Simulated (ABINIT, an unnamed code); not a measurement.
## KBr (Fm-3m): changed settings of a GW run in ABINIT

What do changed inputs do to GW on KBr (Fm-3m)?

Method: PBE and many-body steps on it, plane waves, in ABINIT 10.8.3.

## 1. The starting structure

It takes space group Fm-3m (No. 225, cubic). Conventional cell: a = 6.600 Å, b = 6.600 Å, c = 6.600 Å, α = 90.00°, β = 90.00°, γ = 90.00°. Nearest to K lie 6 Br at 3.30 Å. Nearest to Br lie 6 K at 3.30 Å. Farther neighbours and most contacts between anions are not listed.

The cell and positions come from the Crystallography Open Database and are kept as given unless a step says otherwise.

## 2. Screening, 4×4×4 mesh, 540 bands, screening to 283 eV

This step: ABINIT 10.8.3; RPA screening on PBE, plane waves, norm-conserving pseudopotentials.

The RPA dielectric matrix is built and inverted for each q.

File run.abi:

```
acell 3*1.0 Angstrom
rprim 
  0.000000000000 3.300000000000 3.300000000000
  3.300000000000 0.000000000000 3.300000000000
  3.300000000000 3.300000000000 0.000000000000
ntypat 2
znucl 19 35
natom 2
typat 1 2
xred 
  0.000000000000 0.000000000000 0.000000000000
  0.500000000000 0.500000000000 0.500000000000
pp_dirpath "pseudos"
pseudos "K.upf, Br.upf"
ecut 33
ngkpt 4 4 4
nshiftk 1
shiftk 0 0 0
kptopt 1
chksymbreak 0
istwfk *1
occopt 1
irdwfk 1
optdriver 3
nband 540
ecuteps 10.4
inclvkb 2
awtr 1
symchi 1
indata_prefix "in"
outdata_prefix "out"
tmpdata_prefix "tmp"
```

On the command line:

```sh
OMP_NUM_THREADS=1 mpirun -n 4 abinit run.abi > log
```

Log:

```text
.Version 10.8.3 of ABINIT. v10.8.2 released Aug 2026.

 Symmetries : space group Fm -3 m (#225); Bravais cF (face-center cubic)
[... echo of the input left out ...]
== DATASET  1 ==================================================================
-   mpi_nproc: 4, omp_nthreads: 1 (-1 if OMP is not activated)

--- !DatasetInfo
iteration_state: {dtset: 1, }
dimensions: {natom: 2, nkpt: 8, mband: 540, nsppol: 1, nspinor: 1, nspden: 1, mpw: 4477, }
cutoff_energies: {ecut:  33.0, pawecutdg:  -1.0, }
electrons: {nelect:   1.60000000E+01, charge:   0.00000000E+00, occopt:   1.00000000E+00, tsmear:   1.00000000E-02, }

 SCREENING: Calculation of the susceptibility and dielectric matrices

 Based on a program developped by R.W. Godby, V. Olevano, G. Onida, and L. Reining.
 Incorporated in ABINIT by V. Olevano, G.-M. Rignanese, and M. Torrent.
.Using double precision arithmetic ; gwpc =  8

[... cell and pseudopotentials left out ...]
--------------------------------------------------------------------------------

 ==== K-mesh for the wavefunctions ====
 Number of points in the irreducible wedge :     8
[... list of points left out ...]
 Together with 48 symmetry operations and time-reversal symmetry
 yields    64 points in the full Brillouin Zone.

 ==== Q-mesh for the screening function ====
 Number of points in the irreducible wedge :     8
[... list of points left out ...]
 Together with 48 symmetry operations and time-reversal symmetry
 yields    64 points in the full Brillouin Zone.

 setmesh: FFT mesh size selected  =    36x   36x   36
          total number of points  =        46656

 vcoul_init : cutoff-mode = AUXILIARY_FUNCTION
 q-points for optical limit:   1
     1)      0.000010    0.000020    0.000030

- screening: taking advantage of time-reversal symmetry
- Maximum band index for partially occupied states nbvw = 8
- Remaining bands to be divided among processors   nbcw = 532
- Number of bands treated by each node ~133

 Number of electrons calculated from density =   16.0000; Expected =   16.0000
 average of density, n =  0.032988
 r_s =    1.9343
 omega_plasma =   17.5199 [eV]

 calculating chi0 at frequencies [eV] :
  1    0.000000E+00    0.000000E+00
  2    0.000000E+00    1.751989E+01

--------------------------------------------------------------------------------
  q-point number  1        q = ( 0.000000, 0.000000, 0.000000) [r.l.u.]
--------------------------------------------------------------------------------
[... chi0 elements left out ...]
 For q-point:  0.000010 0.000020 0.000030
  dielectric constant =   2.3738
  dielectric constant without local fields =   2.8543

  Average fulfillment of the sum rule on Im[epsilon] for q-point    1 :     92.56  [%]
[... wings left out ...]
  q-point number  2        q = ( 0.250000, 0.000000, 0.000000) [r.l.u.]
--------------------------------------------------------------------------------
[... chi0 elements left out ...]
  Average fulfillment of the sum rule on Im[epsilon] for q-point    2 :     94.07  [%]

 [... 6 further q-points ...]
```

Run time: 7.5 min. Hardware: 4 MPI ranks of Arm Neoverse V2, shared host; peak memory 4.1 GiB; 30 min of CPU time.

Numbers from this step:

```yaml
eps_infinity_with_local_fields_on_this_mesh_along_the_program_s_q_direction: 2.374
the_same_without_local_fields: 2.854
plasma_frequency: 17.52 eV
plane_waves_in_the_screening_matrix: 749
```

Local fields lower ε∞ by 17 %.

## 3. Base

The self-energy is evaluated for the states that the input lists, and the levels follow from it, in one-shot runs by the linearised quasiparticle equation.

This step: G0W0 on PBE, plane waves, norm-conserving pseudopotentials.

run.abi, as its differences from that of step 2:

```diff
@@ -23,8 +23,15 @@
 irdwfk 1
-optdriver 3
+optdriver 4
 nband 540
+gwcalctyp 0
+ecutsigx 33
+symsigma 1
+nkptgw 1
+kptgw 
+  0.0000000000 0.0000000000 0.0000000000
+bdgw 
+  6 12
 ecuteps 10.4
-inclvkb 2
-awtr 1
-symchi 1
+irdscr 1
+ppmodel 1
 indata_prefix "in"
```

Log:

```text
.Version 10.8.3 of ABINIT. v10.8.2 released Aug 2026.

 Symmetries : space group Fm -3 m (#225); Bravais cF (face-center cubic)
[... echo of the input left out ...]
== DATASET  1 ==================================================================
-   mpi_nproc: 4, omp_nthreads: 1 (-1 if OMP is not activated)

--- !DatasetInfo
iteration_state: {dtset: 1, }
dimensions: {natom: 2, nkpt: 8, mband: 540, nsppol: 1, nspinor: 1, nspden: 1, mpw: 4477, }
cutoff_energies: {ecut:  33.0, pawecutdg:  -1.0, }
electrons: {nelect:   1.60000000E+01, charge:   0.00000000E+00, occopt:   1.00000000E+00, tsmear:   1.00000000E-02, }

 SIGMA: Calculation of the GW corrections

 Based on a program developped by R.W. Godby, V. Olevano, G. Onida, and L. Reining.
 Incorporated in ABINIT by V. Olevano, G.-M. Rignanese, and M. Torrent.
.Using double precision arithmetic ; gwpc =  8

[... cell and pseudopotentials left out ...]
--------------------------------------------------------------------------------

 ==== K-mesh for the wavefunctions ====
 Number of points in the irreducible wedge :     8
[... list of points left out ...]
 Together with 48 symmetry operations and time-reversal symmetry
 yields    64 points in the full Brillouin Zone.

 ==== Q-mesh for screening function ====
 Number of points in the irreducible wedge :     8
[... list of points left out ...]
 Together with 48 symmetry operations and time-reversal symmetry
 yields    64 points in the full Brillouin Zone.

 vcoul_init : cutoff-mode = AUXILIARY_FUNCTION
 q-points for optical limit:   1
     1)      0.000010    0.000020    0.000030
 setmesh: FFT mesh size selected  =    45x   45x   45
          total number of points  =        91125

 Number of electrons calculated from density =   16.0000; Expected =   16.0000
 average of density, n =  0.032988
 r_s =    1.9343
 omega_plasma =   17.5199 [eV]

 === KS Band Gaps ===
  >>>> For spin  1
   Minimum direct gap =   4.4359 [eV], located at k-point      :   0.0000  0.0000  0.0000
   Fundamental gap    =   4.4359 [eV], Top of valence bands at :   0.0000  0.0000  0.0000
                                       Bottom of conduction at :   0.0000  0.0000  0.0000
 SIGMA fundamental parameters:
 PLASMON POLE MODEL  1
 number of plane-waves for SigmaX                 4477
 number of plane-waves for SigmaC and W            749
 number of plane-waves for wavefunctions          4477
 number of bands                                   540
 number of independent spin polarizations            1
 number of spinorial components                      1
 number of k-points in IBZ                           8
 number of q-points in IBZ                           8
 number of symmetry operations                      48
 number of k-points in BZ                           64
 number of q-points in BZ                           64
 number of frequencies for dSigma/dE                 9
 frequency step for dSigma/dE [eV]                0.25
 number of omega for Sigma on real axis              0
 max omega for Sigma on real axis  [eV]           0.00
 zcut for avoiding poles [eV]                     0.10

 EPSILON^-1 parameters (SCR file):
 dimension of the eps^-1 matrix on file            749
 dimension of the eps^-1 matrix used               749
 number of plane-waves for wavefunctions          4477
 number of bands                                   540
 number of q-points in IBZ                           8
 number of frequencies                               2
 number of real frequencies                          1
 number of imag frequencies                          1

 matrix elements of self-energy operator (all in [eV])

 Perturbative Calculation

--- !SelfEnergy_ee
iteration_state: {dtset: 1, }
kpoint     : [   0.000,    0.000,    0.000, ]
spin       : 1
KS_gap     :    4.436
QP_gap     :    7.015
Delta_QP_KS:    2.579
data: !SigmaeeData |
     Band     E0 <VxcDFT>   SigX SigC(E0)      Z dSigC/dE  Sig(E)    E-E0       E
        6  -0.010 -12.760 -16.565   1.323   0.813  -0.230 -14.778  -2.018  -2.027
        7  -0.010 -12.760 -16.565   1.323   0.813  -0.230 -14.778  -2.018  -2.027
        8  -0.010 -12.760 -16.565   1.323   0.813  -0.230 -14.778  -2.018  -2.027
        9   4.426  -6.661  -3.089  -2.922   0.864  -0.157  -6.099   0.561   4.987
       10   7.598  -8.409  -3.762  -3.154   0.858  -0.165  -7.128   1.281   8.880
       11   7.598  -8.409  -3.762  -3.154   0.858  -0.165  -7.128   1.281   8.880
       12   7.598  -8.409  -3.762  -3.154   0.858  -0.165  -7.128   1.281   8.880

== END DATASET(S) ==============================================================
================================================================================

 -outvars: echo values of variables after computation  --------
           etotal      0.0000000000E+00
            nband         540
             nkpt           8
          spgroup         225
 [... the other variables as echoed above ...]

 Calculation completed.
```

Elapsed: 2.9 min, on 4 MPI ranks; peak memory 4.9 GiB.

Numbers from this step:

| Quantity | Value |
| --- | --- |
| G0W0 gap on the points computed | 7.014 eV |
| starting gap on the mesh | 4.436 eV |
| k of the valence top | 0, 0, 0 |
| k of the conduction bottom | 0, 0, 0 |
| Z at the valence top | 0.813 |
| Z at the conduction bottom | 0.864 |
| least direct G0W0 gap on the computed points | 7.014 eV |

The gap on the mesh goes from 4.44 eV to 7.01 eV, a correction of +2.58 eV.

## 4. Smaller part of the screening matrix

run.abi, as its differences from that of step 3:

```diff
@@ -33,3 +33,3 @@
   6 12
-ecuteps 10.4
+ecuteps 2.6
 irdscr 1
```

Log:

```text
.Version 10.8.3 of ABINIT. v10.8.2 released Aug 2026.

 Symmetries : space group Fm -3 m (#225); Bravais cF (face-center cubic)
[... echo of the input left out ...]
== DATASET  1 ==================================================================
-   mpi_nproc: 4, omp_nthreads: 1 (-1 if OMP is not activated)

--- !DatasetInfo
iteration_state: {dtset: 1, }
dimensions: {natom: 2, nkpt: 8, mband: 540, nsppol: 1, nspinor: 1, nspden: 1, mpw: 4477, }
cutoff_energies: {ecut:  33.0, pawecutdg:  -1.0, }
electrons: {nelect:   1.60000000E+01, charge:   0.00000000E+00, occopt:   1.00000000E+00, tsmear:   1.00000000E-02, }

 SIGMA: Calculation of the GW corrections

 Based on a program developped by R.W. Godby, V. Olevano, G. Onida, and L. Reining.
 Incorporated in ABINIT by V. Olevano, G.-M. Rignanese, and M. Torrent.
.Using double precision arithmetic ; gwpc =  8

[... cell and pseudopotentials left out ...]
--------------------------------------------------------------------------------

 ==== K-mesh for the wavefunctions ====
 Number of points in the irreducible wedge :     8
[... list of points left out ...]
 Together with 48 symmetry operations and time-reversal symmetry
 yields    64 points in the full Brillouin Zone.

 ==== Q-mesh for screening function ====
 Number of points in the irreducible wedge :     8
[... list of points left out ...]
 Together with 48 symmetry operations and time-reversal symmetry
 yields    64 points in the full Brillouin Zone.

 vcoul_init : cutoff-mode = AUXILIARY_FUNCTION
 q-points for optical limit:   1
     1)      0.000010    0.000020    0.000030
 setmesh: FFT mesh size selected  =    45x   45x   45
          total number of points  =        91125

 Number of electrons calculated from density =   16.0000; Expected =   16.0000
[...]
number of q-points in BZ                           64
 number of frequencies for dSigma/dE                 9
 frequency step for dSigma/dE [eV]                0.25
 number of omega for Sigma on real axis              0
 max omega for Sigma on real axis  [eV]           0.00
 zcut for avoiding poles [eV]                     0.10

 EPSILON^-1 parameters (SCR file):
 dimension of the eps^-1 matrix on file            749
 dimension of the eps^-1 matrix used               113
 number of plane-waves for wavefunctions          4477
 number of bands                                   540
 number of q-points in IBZ                           8
 number of frequencies                               2
 number of real frequencies                          1
 number of imag frequencies                          1

 matrix elements of self-energy operator (all in [eV])

 Perturbative Calculation

--- !SelfEnergy_ee
iteration_state: {dtset: 1, }
kpoint     : [   0.000,    0.000,    0.000, ]
spin       : 1
KS_gap     :    4.436
QP_gap     :    6.779
Delta_QP_KS:    2.343
data: !SigmaeeData |
     Band     E0 <VxcDFT>   SigX SigC(E0)      Z dSigC/dE  Sig(E)    E-E0       E
        6  -0.010 -12.760 -16.565   1.672   0.819  -0.221 -14.506  -1.746  -1.755
        7  -0.010 -12.760 -16.565   1.672   0.819  -0.221 -14.506  -1.746  -1.755
        8  -0.010 -12.760 -16.565   1.672   0.819  -0.221 -14.506  -1.746  -1.755
        9   4.426  -6.661  -3.089  -2.882   0.866  -0.155  -6.063   0.597   5.024
       10   7.598  -8.409  -3.762  -3.074   0.860  -0.162  -7.056   1.353   8.952
       11   7.598  -8.409  -3.762  -3.074   0.860  -0.162  -7.056   1.353   8.952
       12   7.598  -8.409  -3.762  -3.074   0.860  -0.162  -7.056   1.353   8.952

== END DATASET(S) ==============================================================
================================================================================

 -outvars: echo values of variables after computation  --------
           etotal      0.0000000000E+00
            nband         540
             nkpt           8
          spgroup         225
 [... the other variables as echoed above ...]

 Calculation completed.
```

Run time: 9.4 s. Hardware: 4 MPI ranks; peak memory 2.4 GiB; 36 s of CPU time.

Numbers from this step:

| Quantity | Value |
| --- | --- |
| G0W0 gap on the points computed | 6.779 eV |
| starting gap on the mesh | 4.436 eV |
| k of the valence top | 0, 0, 0 |
| k of the conduction bottom | 0, 0, 0 |
| Z at the valence top | 0.819 |
| Z at the conduction bottom | 0.866 |
| least direct G0W0 gap on the computed points | 6.779 eV |

## 5. Exchange cutoff of one hartree

run.abi, as its differences from that of step 4:

```diff
@@ -26,3 +26,3 @@
 gwcalctyp 0
-ecutsigx 33
+ecutsigx 1
 symsigma 1
@@ -33,3 +33,3 @@
   6 12
-ecuteps 2.6
+ecuteps 10.4
 irdscr 1
```

Log:

```text
.Version 10.8.3 of ABINIT. v10.8.2 released Aug 2026.

 Symmetries : space group Fm -3 m (#225); Bravais cF (face-center cubic)
[... echo of the input left out ...]
== DATASET  1 ==================================================================
-   mpi_nproc: 4, omp_nthreads: 1 (-1 if OMP is not activated)

--- !DatasetInfo
iteration_state: {dtset: 1, }
dimensions: {natom: 2, nkpt: 8, mband: 540, nsppol: 1, nspinor: 1, nspden: 1, mpw: 4477, }
cutoff_energies: {ecut:  33.0, pawecutdg:  -1.0, }
electrons: {nelect:   1.60000000E+01, charge:   0.00000000E+00, occopt:   1.00000000E+00, tsmear:   1.00000000E-02, }

 SIGMA: Calculation of the GW corrections

 Based on a program developped by R.W. Godby, V. Olevano, G. Onida, and L. Reining.
 Incorporated in ABINIT by V. Olevano, G.-M. Rignanese, and M. Torrent.
.Using double precision arithmetic ; gwpc =  8

[... cell and pseudopotentials left out ...]
--------------------------------------------------------------------------------

 ==== K-mesh for the wavefunctions ====
 Number of points in the irreducible wedge :     8
[... list of points left out ...]
 Together with 48 symmetry operations and time-reversal symmetry
 yields    64 points in the full Brillouin Zone.

 ==== Q-mesh for screening function ====
 Number of points in the irreducible wedge :     8
[... list of points left out ...]
 Together with 48 symmetry operations and time-reversal symmetry
 yields    64 points in the full Brillouin Zone.

 vcoul_init : cutoff-mode = AUXILIARY_FUNCTION
 q-points for optical limit:   1
     1)      0.000010    0.000020    0.000030
 setmesh: FFT mesh size selected  =    25x   25x   25
          total number of points  =        15625

 Number of electrons calculated from density =   16.0000; Expected =   16.0000
[...]
number of q-points in BZ                           64
 number of frequencies for dSigma/dE                 9
 frequency step for dSigma/dE [eV]                0.25
 number of omega for Sigma on real axis              0
 max omega for Sigma on real axis  [eV]           0.00
 zcut for avoiding poles [eV]                     0.10

 EPSILON^-1 parameters (SCR file):
 dimension of the eps^-1 matrix on file            749
 dimension of the eps^-1 matrix used                15
 number of plane-waves for wavefunctions          4477
 number of bands                                   540
 number of q-points in IBZ                           8
 number of frequencies                               2
 number of real frequencies                          1
 number of imag frequencies                          1

 matrix elements of self-energy operator (all in [eV])

 Perturbative Calculation

--- !SelfEnergy_ee
iteration_state: {dtset: 1, }
kpoint     : [   0.000,    0.000,    0.000, ]
spin       : 1
KS_gap     :    4.436
QP_gap     :    4.927
Delta_QP_KS:    0.491
data: !SigmaeeData |
     Band     E0 <VxcDFT>   SigX SigC(E0)      Z dSigC/dE  Sig(E)    E-E0       E
        6  -0.010 -12.760 -13.140   2.017   0.848  -0.179 -11.372   1.388   1.378
        7  -0.010 -12.760 -13.140   2.017   0.848  -0.179 -11.372   1.388   1.378
        8  -0.010 -12.760 -13.140   2.017   0.848  -0.179 -11.372   1.388   1.378
        9   4.426  -6.661  -1.741  -2.763   0.871  -0.148  -4.782   1.879   6.305
       10   7.598  -8.409  -1.957  -2.812   0.868  -0.152  -5.250   3.159  10.758
       11   7.598  -8.409  -1.957  -2.812   0.868  -0.152  -5.250   3.159  10.758
       12   7.598  -8.409  -1.957  -2.812   0.868  -0.152  -5.250   3.159  10.758

== END DATASET(S) ==============================================================
================================================================================

 -outvars: echo values of variables after computation  --------
           etotal      0.0000000000E+00
            nband         540
             nkpt           8
          spgroup         225
 [... the other variables as echoed above ...]

 Calculation completed.
```

Wall time 4.1 s (4 MPI ranks); peak memory 0.99 GiB; 16 s of CPU time.

The run ended normally, though the input holds a fault or crude settings.

The fault put into this input: exchange cutoff of one hartree. It printed a gap of 4.93 eV, an artefact of the input.

## 6. Side by side

Times are wall times on 4 MPI ranks of Arm Neoverse V2, shared host, good to a factor of about two. A run's time includes the screening step that it read.

```
                                 run   mesh  bands  screening cutoff (eV)  DFT gap (eV)  gap on the mesh (eV)  direct (eV)  ε∞ used     time
                                base  4×4×4    540                    283         4.436                 7.014        7.014     2.37   10 min
smaller part of the screening matrix  4×4×4    540                   70.7         4.436                 6.779        6.779     2.37  7.7 min
```

## 7. Summary of results

```json
{
 "base": "7.014 eV",
 "smaller part of the screening matrix": "6.779 eV",
 "known limits": "not at the basis limit; no spin-orbit coupling"
}
```

What this shows: Smaller part of the screening matrix: −0.235 eV against base (keys changed: ecuteps). Bands and cutoff are finite, so the gap is not at the basis limit. The miss can reach some tenths of an eV and take either sign; the mesh is an error of its own. In the G0W0 runs levels were corrected at 1 k point alone, so a gap called «on the mesh» is the least over those, and an edge elsewhere would be missed. The many-body steps are scalar-relativistic: spin-orbit coupling is not in them.

[Paths, hosts, dates, memory and timing lines, banners, echoed tables and standing remarks are left out of the program output.]

[Logs are printed without paths, hosts, clocks, repeated set-up lines and the standing remarks that a program may print on its own settings, such as how far it seeks lower states.]

[Runs of the session that timed out or met a known fault of the program may be left out.]

[Hosts, paths, dates, database ids (printed as entryN), source tags and the programs' standing remarks are cut or masked in the printed files.]

[G0W0 gaps are taken among the corrected bands and points alone; a level outside them can change the order at an edge.]

[Where the unnamed code stands beside ABINIT at settings called matched, ABINIT's density can come from a denser mesh and the files from another edition; pairs whose starting gaps differed by over 0.03 eV were left out, so agreement reads better than it is.]
